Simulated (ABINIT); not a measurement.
## Beyond one shot: BN (P6_3/mmc)

How far does self-consistency move the gap of BN (P6_3/mmc)?

Main program and level: ABINIT 10.8.3; PBE and many-body steps on it, plane waves.

**Experimental background.**

- Gap 5.98 eV: direct gap suggested from cathodoluminescence and absorption; cathodoluminescence and optical absorption; bulk crystal (high-quality single crystal, earlier work) (quoted in “Near band gap photoluminescence properties of hexagonal boron nitride”, 2008, arxiv:0804.2760).

### 1. The structure

The structure is hexagonal, space group P6_3/mmc (No. 194). Conventional cell: a = 2.504 Å, b = 2.504 Å, c = 6.661 Å, α = 90.00°, β = 90.00°, γ = 120.00°. B has 3 N at 1.45 Å nearest. Nearest to N lie 3 B at 1.45 Å. Farther neighbours and most contacts between anions are not listed.

The cell and positions come from the Crystallography Open Database and are kept as given unless a step says otherwise.

### 2. Empty states on the mesh, 6×6×2 mesh, 74 bands

This step: ABINIT 10.8.3; DFT, PBE, plane waves, norm-conserving pseudopotentials.

The sums over transitions need many empty states on a uniform mesh; this step solves for them.

The input, run.abi:

```
acell 3*1.0 Angstrom
rprim 
  2.503989999987 0.000000000003 0.000000000000
  -1.251994999996 2.168518950810 0.000000000000
  0.000000000000 0.000000000000 6.661200000000
ntypat 2
znucl 5 7
natom 4
typat 1 1 2 2
xred 
  0.333333333333 0.666666666667 0.250000000000
  0.666666666667 0.333333333333 0.750000000000
  0.333333333333 0.666666666667 0.750000000000
  0.666666666667 0.333333333333 0.250000000000
pp_dirpath "pseudos"
pseudos "B.upf, N.upf"
ecut 36
ngkpt 6 6 2
nshiftk 1
shiftk 0 0 0
kptopt 1
chksymbreak 0
irdden 1
istwfk *1
nband 74
prtvol 0
optdriver 6
gwr_task "HDIAGO"
paral_kgb 0
occopt 1
indata_prefix "in"
outdata_prefix "out"
tmpdata_prefix "tmp"
```

Command:

```
> OMP_NUM_THREADS=1 mpirun -n 8 abinit run.abi > log
```

The log of the run:

```text
.Version 10.8.3 of ABINIT. v10.8.2 released Aug 2026.

 Symmetries : space group P6_3/m m c (#194); Bravais hP (primitive hexag.)
[... echo of the input left out ...]
== DATASET  1 ==================================================================
-   mpi_nproc: 8, omp_nthreads: 1 (-1 if OMP is not activated)

--- !DatasetInfo
iteration_state: {dtset: 1, }
dimensions: {natom: 4, nkpt: 14, mband: 74, nsppol: 1, nspinor: 1, nspden: 1, mpw: 2542, }
cutoff_energies: {ecut:  36.0, pawecutdg:  -1.0, }
[...]
Indirect band gap semiconductor
 Fundamental gap:     4.314 (eV)
   VBM:     2.782 (eV) at k: [ 3.3333E-01,  3.3333E-01,  5.0000E-01]
   CBM:     7.096 (eV) at k: [ 5.0000E-01,  0.0000E+00,  0.0000E+00]
 Direct gap:         4.670 (eV) at k: [ 3.3333E-01,  3.3333E-01,  5.0000E-01]

== END DATASET(S) ==============================================================
================================================================================

 -outvars: echo values of variables after computation  --------
           etotal      0.0000000000E+00
            nband          74
             nkpt          14
          spgroup         194
 [... the other variables as echoed above ...]

 Calculation completed.
```

Run time: 25 s. Hardware: 8 MPI ranks of Arm Neoverse V2, shared host; peak memory 3.2 GiB; 3.3 min of CPU time.

This step gave:

- gap: 4.314 eV
- k of the valence top: 0.3333, 0.3333, 0.5
- k of the conduction bottom: 0.5, 0, 0
- least direct gap: 4.670 eV
- k points computed: 14
- lowest point of the top converged band, above the valence top: 69.4780 eV

On this mesh the gap is 4.314 eV.

The density comes from a self-consistent run that is not shown.

### 3. Screening, 6×6×2 mesh, 66 bands, screening to 136.1 eV

The RPA dielectric matrix is built and inverted for each q.

This step: RPA screening on PBE, plane waves, norm-conserving pseudopotentials.

run.abi, as its differences from that of step 2:

```diff
@@ -22,10 +22,11 @@
 chksymbreak 0
-irdden 1
 istwfk *1
-nband 74
-prtvol 0
-optdriver 6
-gwr_task "HDIAGO"
-paral_kgb 0
 occopt 1
+irdwfk 1
+optdriver 3
+nband 66
+ecuteps 5
+inclvkb 2
+awtr 1
+symchi 1
 indata_prefix "in"
```

The log of the run:

```text
.Version 10.8.3 of ABINIT. v10.8.2 released Aug 2026.

 Symmetries : space group P6_3/m m c (#194); Bravais hP (primitive hexag.)
[... echo of the input left out ...]
== DATASET  1 ==================================================================
-   mpi_nproc: 8, omp_nthreads: 1 (-1 if OMP is not activated)

--- !DatasetInfo
iteration_state: {dtset: 1, }
dimensions: {natom: 4, nkpt: 14, mband: 66, nsppol: 1, nspinor: 1, nspden: 1, mpw: 2542, }
cutoff_energies: {ecut:  36.0, pawecutdg:  -1.0, }
electrons: {nelect:   1.60000000E+01, charge:   0.00000000E+00, occopt:   1.00000000E+00, tsmear:   1.00000000E-02, }

 SCREENING: Calculation of the susceptibility and dielectric matrices

 Based on a program developped by R.W. Godby, V. Olevano, G. Onida, and L. Reining.
 Incorporated in ABINIT by V. Olevano, G.-M. Rignanese, and M. Torrent.
.Using double precision arithmetic ; gwpc =  8

[... cell and pseudopotentials left out ...]
--------------------------------------------------------------------------------

 ==== K-mesh for the wavefunctions ====
 Number of points in the irreducible wedge :    14
[... list of points left out ...]
 Together with 24 symmetry operations and time-reversal symmetry
 yields    72 points in the full Brillouin Zone.

 ==== Q-mesh for the screening function ====
 Number of points in the irreducible wedge :    14
[... list of points left out ...]
 Together with 24 symmetry operations and time-reversal symmetry
 yields    72 points in the full Brillouin Zone.

 setmesh: FFT mesh size selected  =    15x   15x   48
          total number of points  =        10800

 vcoul_init : cutoff-mode = AUXILIARY_FUNCTION
 q-points for optical limit:   1
     1)      0.000010    0.000020    0.000030

- screening: taking advantage of time-reversal symmetry
- Maximum band index for partially occupied states nbvw = 8
- Remaining bands to be divided among processors   nbcw = 58
- Number of bands treated by each node ~7

 Number of electrons calculated from density =   16.0000; Expected =   16.0000
 average of density, n =  0.065550
 r_s =    1.5386
 omega_plasma =   24.6969 [eV]

 calculating chi0 at frequencies [eV] :
  1    0.000000E+00    0.000000E+00
  2    0.000000E+00    2.469694E+01

--------------------------------------------------------------------------------
  q-point number  1        q = ( 0.000000, 0.000000, 0.000000) [r.l.u.]
--------------------------------------------------------------------------------
[... chi0 elements left out ...]
 For q-point:  0.000010 0.000020 0.000030
  dielectric constant =   4.2416
  dielectric constant without local fields =   4.5484

  Average fulfillment of the sum rule on Im[epsilon] for q-point    1 :     75.52  [%]
[... wings left out ...]
  q-point number  2        q = ( 0.166667, 0.000000, 0.000000) [r.l.u.]
--------------------------------------------------------------------------------
[... chi0 elements left out ...]
  Average fulfillment of the sum rule on Im[epsilon] for q-point    2 :     84.92  [%]

 [... 12 further q-points ...]
```

The job ended after 8.1 s (8 MPI ranks; peak memory 0.9 GiB).

Numbers from this step:

- ε∞ with local fields, on this mesh, along the program's q direction: 4.242
- the same without local fields: 4.548
- plasma frequency: 24.70 eV
- plane waves in the screening matrix: 139

Local fields lower ε∞ by 7 %. On a Γ-centred mesh this coarse the value itself is usually too large, while a short band sum pulls it down.

### 4. G0W0

The self-energy is evaluated for the states that the input lists, and the levels follow from it, in one-shot runs by the linearised quasiparticle equation.

This step: G0W0 on PBE, plane waves, norm-conserving pseudopotentials.

run.abi, as its differences from that of step 3:

```diff
@@ -25,8 +25,19 @@
 irdwfk 1
-optdriver 3
+optdriver 4
 nband 66
+gwcalctyp 0
+ecutsigx 36
+symsigma 1
+nkptgw 3
+kptgw 
+  0.3333333333 0.3333333333 0.5000000000
+  0.5000000000 0.0000000000 0.0000000000
+  0.0000000000 0.0000000000 0.0000000000
+bdgw 
+  7 10
+  7 10
+  7 10
 ecuteps 5
-inclvkb 2
-awtr 1
-symchi 1
+irdscr 1
+ppmodel 1
 indata_prefix "in"
```

The log of the run:

```text
.Version 10.8.3 of ABINIT. v10.8.2 released Aug 2026.

 Symmetries : space group P6_3/m m c (#194); Bravais hP (primitive hexag.)
[... echo of the input left out ...]
== DATASET  1 ==================================================================
-   mpi_nproc: 8, omp_nthreads: 1 (-1 if OMP is not activated)

--- !DatasetInfo
iteration_state: {dtset: 1, }
dimensions: {natom: 4, nkpt: 14, mband: 66, nsppol: 1, nspinor: 1, nspden: 1, mpw: 2542, }
cutoff_energies: {ecut:  36.0, pawecutdg:  -1.0, }
electrons: {nelect:   1.60000000E+01, charge:   0.00000000E+00, occopt:   1.00000000E+00, tsmear:   1.00000000E-02, }

 SIGMA: Calculation of the GW corrections

 Based on a program developped by R.W. Godby, V. Olevano, G. Onida, and L. Reining.
 Incorporated in ABINIT by V. Olevano, G.-M. Rignanese, and M. Torrent.
.Using double precision arithmetic ; gwpc =  8

[... cell and pseudopotentials left out ...]
--------------------------------------------------------------------------------

 ==== K-mesh for the wavefunctions ====
 Number of points in the irreducible wedge :    14
[... list of points left out ...]
 Together with 24 symmetry operations and time-reversal symmetry
 yields    72 points in the full Brillouin Zone.

 ==== Q-mesh for screening function ====
 Number of points in the irreducible wedge :    14
[... list of points left out ...]
 Together with 24 symmetry operations and time-reversal symmetry
 yields    72 points in the full Brillouin Zone.

 vcoul_init : cutoff-mode = AUXILIARY_FUNCTION
 q-points for optical limit:   1
     1)      0.000010    0.000020    0.000030
 setmesh: FFT mesh size selected  =    24x   24x   72
          total number of points  =        41472

 Number of electrons calculated from density =   16.0000; Expected =   16.0000
 average of density, n =  0.065550
 r_s =    1.5386
 omega_plasma =   24.6969 [eV]

 === KS Band Gaps ===
  >>>> For spin  1
   Minimum direct gap =   4.6696 [eV], located at k-point      :   0.3333  0.3333  0.5000
   Fundamental gap    =   4.3142 [eV], Top of valence bands at :   0.3333  0.3333  0.5000
                                       Bottom of conduction at :   0.5000  0.0000  0.0000
 SIGMA fundamental parameters:
 PLASMON POLE MODEL  1
 number of plane-waves for SigmaX                 2481
 number of plane-waves for SigmaC and W            139
 number of plane-waves for wavefunctions          2481
 number of bands                                    66
 number of independent spin polarizations            1
 number of spinorial components                      1
 number of k-points in IBZ                          14
 number of q-points in IBZ                          14
 number of symmetry operations                      24
 number of k-points in BZ                           72
 number of q-points in BZ                           72
 number of frequencies for dSigma/dE                 9
 frequency step for dSigma/dE [eV]                0.25
 number of omega for Sigma on real axis              0
 max omega for Sigma on real axis  [eV]           0.00
 zcut for avoiding poles [eV]                     0.10

 EPSILON^-1 parameters (SCR file):
 dimension of the eps^-1 matrix on file            139
 dimension of the eps^-1 matrix used               139
 number of plane-waves for wavefunctions          2481
 number of bands                                    66
 number of q-points in IBZ                          14
 number of frequencies                               2
 number of real frequencies                          1
 number of imag frequencies                          1

 matrix elements of self-energy operator (all in [eV])

 Perturbative Calculation

--- !SelfEnergy_ee
iteration_state: {dtset: 1, }
kpoint     : [   0.333,    0.333,    0.500, ]
spin       : 1
KS_gap     :    4.670
QP_gap     :    6.046
Delta_QP_KS:    1.376
data: !SigmaeeData |
     Band     E0 <VxcDFT>   SigX SigC(E0)      Z dSigC/dE  Sig(E)    E-E0       E
        7   2.782 -16.631 -20.009   2.818   0.804  -0.244 -17.081  -0.450   2.331
        8   2.782 -16.631 -20.009   2.818   0.804  -0.244 -17.081  -0.450   2.331
        9   7.451 -10.920  -5.614  -4.189   0.829  -0.206  -9.994   0.926   8.377
       10   7.451 -10.920  -5.614  -4.189   0.829  -0.206  -9.994   0.926   8.377

--- !SelfEnergy_ee
iteration_state: {dtset: 1, }
kpoint     : [   0.500,    0.000,    0.000, ]
spin       : 1
KS_gap     :    4.750
QP_gap     :    6.062
Delta_QP_KS:    1.312
data: !SigmaeeData |
     Band     E0 <VxcDFT>   SigX SigC(E0)      Z dSigC/dE  Sig(E)    E-E0       E
        7   1.355 -14.859 -18.688   2.891   0.803  -0.245 -15.612  -0.754   0.602
        8   2.345 -16.390 -19.991   2.949   0.802  -0.247 -16.913  -0.524   1.822
[...]
--- !SelfEnergy_ee
iteration_state: {dtset: 1, }
kpoint     : [   0.000,    0.000,    0.000, ]
spin       : 1
KS_gap     :    6.581
QP_gap     :    7.527
Delta_QP_KS:    0.946
data: !SigmaeeData |
     Band     E0 <VxcDFT>   SigX SigC(E0)      Z dSigC/dE  Sig(E)    E-E0       E
[...]
8   1.476 -18.428 -22.813   3.597   0.810  -0.234 -19.066  -0.638   0.838
        9   8.056  -8.606  -4.434  -3.809   0.850  -0.176  -8.298   0.308   8.365
       10  13.045 -13.670  -7.110  -4.731   0.805  -0.243 -12.199   1.472  14.517

== END DATASET(S) ==============================================================
================================================================================

 -outvars: echo values of variables after computation  --------
           etotal      0.0000000000E+00
            nband          66
             nkpt          14
          spgroup         194
 [... the other variables as echoed above ...]

 Calculation completed.
```

Elapsed: 4.1 s, on 8 MPI ranks; peak memory 0.88 GiB; 31 s of CPU time.

Numbers from this step:

```
G0W0 gap on the points computed              : 5.553 eV
starting gap on the mesh                     : 4.314 eV
k of the valence top                         : 0.3333, 0.3333, 0.5
k of the conduction bottom                   : 0.5, 0, 0
Z at the valence top                         : 0.804
Z at the conduction bottom                   : 0.837
least direct G0W0 gap on the computed points : 6.046 eV
```

The gap on the mesh goes from 4.31 eV to 5.55 eV, a correction of +1.24 eV.

### 5. QSGW, cycle 1

This step: QSGW on PBE, plane waves, norm-conserving pseudopotentials.

run.abi, as its differences from that of step 4:

```diff
@@ -27,14 +27,36 @@
 nband 66
-gwcalctyp 0
+gwcalctyp 28
 ecutsigx 36
-symsigma 1
-nkptgw 3
+symsigma 0
+nkptgw 14
 kptgw 
+  0.0000000000 0.0000000000 0.0000000000
+  0.1666666667 0.0000000000 0.0000000000
+  0.3333333333 0.0000000000 0.0000000000
+  0.5000000000 0.0000000000 0.0000000000
+  0.1666666667 0.1666666667 0.0000000000
+  0.3333333333 0.1666666667 0.0000000000
+  0.3333333333 0.3333333333 0.0000000000
+  0.0000000000 0.0000000000 0.5000000000
+  0.1666666667 0.0000000000 0.5000000000
+  0.3333333333 0.0000000000 0.5000000000
+  0.5000000000 0.0000000000 0.5000000000
+  0.1666666667 0.1666666667 0.5000000000
+  0.3333333333 0.1666666667 0.5000000000
   0.3333333333 0.3333333333 0.5000000000
-  0.5000000000 0.0000000000 0.0000000000
-  0.0000000000 0.0000000000 0.0000000000
 bdgw 
-  7 10
-  7 10
-  7 10
+  1 14
+  1 14
+  1 14
+  1 14
+  1 14
+  1 14
+  1 14
+  1 14
+  1 14
+  1 14
+  1 14
+  1 14
+  1 14
+  1 14
 ecuteps 5
```

The log of the run:

```text
.Version 10.8.3 of ABINIT. v10.8.2 released Aug 2026.

 Symmetries : space group P6_3/m m c (#194); Bravais hP (primitive hexag.)
[... echo of the input left out ...]
== DATASET  1 ==================================================================
-   mpi_nproc: 8, omp_nthreads: 1 (-1 if OMP is not activated)

--- !DatasetInfo
iteration_state: {dtset: 1, }
dimensions: {natom: 4, nkpt: 14, mband: 66, nsppol: 1, nspinor: 1, nspden: 1, mpw: 2542, }
cutoff_energies: {ecut:  36.0, pawecutdg:  -1.0, }
electrons: {nelect:   1.60000000E+01, charge:   0.00000000E+00, occopt:   1.00000000E+00, tsmear:   1.00000000E-02, }

 SIGMA: Calculation of the GW corrections

 Based on a program developped by R.W. Godby, V. Olevano, G. Onida, and L. Reining.
 Incorporated in ABINIT by V. Olevano, G.-M. Rignanese, and M. Torrent.
.Using double precision arithmetic ; gwpc =  8

[... cell and pseudopotentials left out ...]
--------------------------------------------------------------------------------

 ==== K-mesh for the wavefunctions ====
 Number of points in the irreducible wedge :    14
[... list of points left out ...]
 Together with 24 symmetry operations and time-reversal symmetry
 yields    72 points in the full Brillouin Zone.

 ==== Q-mesh for screening function ====
 Number of points in the irreducible wedge :    14
[... list of points left out ...]
 Together with 24 symmetry operations and time-reversal symmetry
 yields    72 points in the full Brillouin Zone.

 vcoul_init : cutoff-mode = AUXILIARY_FUNCTION
 q-points for optical limit:   1
     1)      0.000010    0.000020    0.000030
 setmesh: FFT mesh size selected  =    24x   24x   72
          total number of points  =        41472

 Number of electrons calculated from density =   16.0000; Expected =   16.0000
[...]
QP_gap     :    8.642
Delta_QP_KS:    2.101
data: !SigmaeeData |
     Band     E_DFT   <VxcDFT>   E(N-1)  <Hhartree>   SigX  SigC[E(N-1)]    Z     dSigC/dE  Sig[E(N)]  DeltaE  E(N)_pert E(N)_diago
[...]
--- !SelfEnergy_ee
iteration_state: {dtset: 1, }
kpoint     : [   0.333,    0.333,    0.500, ]
spin       : 1
KS_gap     :    4.670
QP_gap     :    6.347
Delta_QP_KS:    1.677
data: !SigmaeeData |
     Band     E_DFT   <VxcDFT>   E(N-1)  <Hhartree>   SigX  SigC[E(N-1)]    Z     dSigC/dE  Sig[E(N)]  DeltaE  E(N)_pert E(N)_diago
[...]
13    16.678   -13.030    16.678    29.709    -5.954    -5.257     1.000     0.000   -11.211     1.820    18.498    18.518
       14    16.678   -13.030    16.678    29.709    -5.954    -5.257     1.000     0.000   -11.211     1.819    18.497    18.518

 New Fermi energy :        1.884189E-01 Ha ,    5.127139E+00 eV
 New Exchange energy :    -6.706769E+00 Ha ,   -1.825005E+02 eV

 === QP Band Gaps ===
  >>>> For spin  1
   Minimum direct gap =   6.3455 [eV], located at k-point      :   0.5000  0.0000  0.0000
   Fundamental gap    =   5.8219 [eV], Top of valence bands at :   0.3333  0.3333  0.5000
                                       Bottom of conduction at :   0.5000  0.0000  0.0000

 writing QP data on file : out_QPS

 Convergence of QP corrections
 >>>>> For spin  1 <<<<<
.  kptgw no:  1; Maximum DeltaE = (   2.435   0.000) for band index: 13
.  kptgw no:  2; Maximum DeltaE = (   2.585   0.000) for band index: 14
.  kptgw no:  3; Maximum DeltaE = (  -1.977   0.004) for band index:  1
[...]
.  kptgw no: 13; Maximum DeltaE = (  -1.900  -0.019) for band index:  1
.  kptgw no: 14; Maximum DeltaE = (  -1.904  -0.038) for band index:  2

== END DATASET(S) ==============================================================
================================================================================

 -outvars: echo values of variables after computation  --------
           etotal      0.0000000000E+00
            nband          66
             nkpt          14
          spgroup         194
 [... the other variables as echoed above ...]

 Calculation completed.
```

It took 48 s on 8 MPI ranks; peak memory 2 GiB.

This step gave:

```yaml
quasiparticle_gap_on_the_mesh: 5.822 eV
gap_of_the_density_functional_on_the_mesh: 4.314 eV
k_of_the_valence_top: 0.3333, 0.3333, 0.5
k_of_the_conduction_bottom: 0.5, 0, 0
z_at_the_valence_top: 1
z_at_the_conduction_bottom: 1
least_direct_quasiparticle_gap_on_the_computed_points: 6.345 eV
```

Against G0W0 in ABINIT (6×6×2 mesh, 66 bands, screening to 136.1 eV, Godby-Needs plasmon pole), the gap moves by +0.269 eV.

(Continued in part 2 of 3.)

[Paths, hosts, dates, memory and timing lines, banners, echoed tables and standing remarks are left out of the program output.]

[Logs are printed without paths, hosts, clocks, repeated set-up lines and the standing remarks that a program may print on its own settings, such as how far it seeks lower states.]

[Runs of the session that timed out or met a known fault of the program may be left out.]

[Hosts, paths, dates, database ids (printed as entryN), source tags and the programs' standing remarks are cut or masked in the printed files.]

[G0W0 gaps are taken among the corrected bands and points alone; a level outside them can change the order at an edge.]

[Where the unnamed code stands beside ABINIT at settings called matched, ABINIT's density can come from a denser mesh and the files from another edition; pairs whose starting gaps differed by over 0.03 eV were left out, so agreement reads better than it is.]
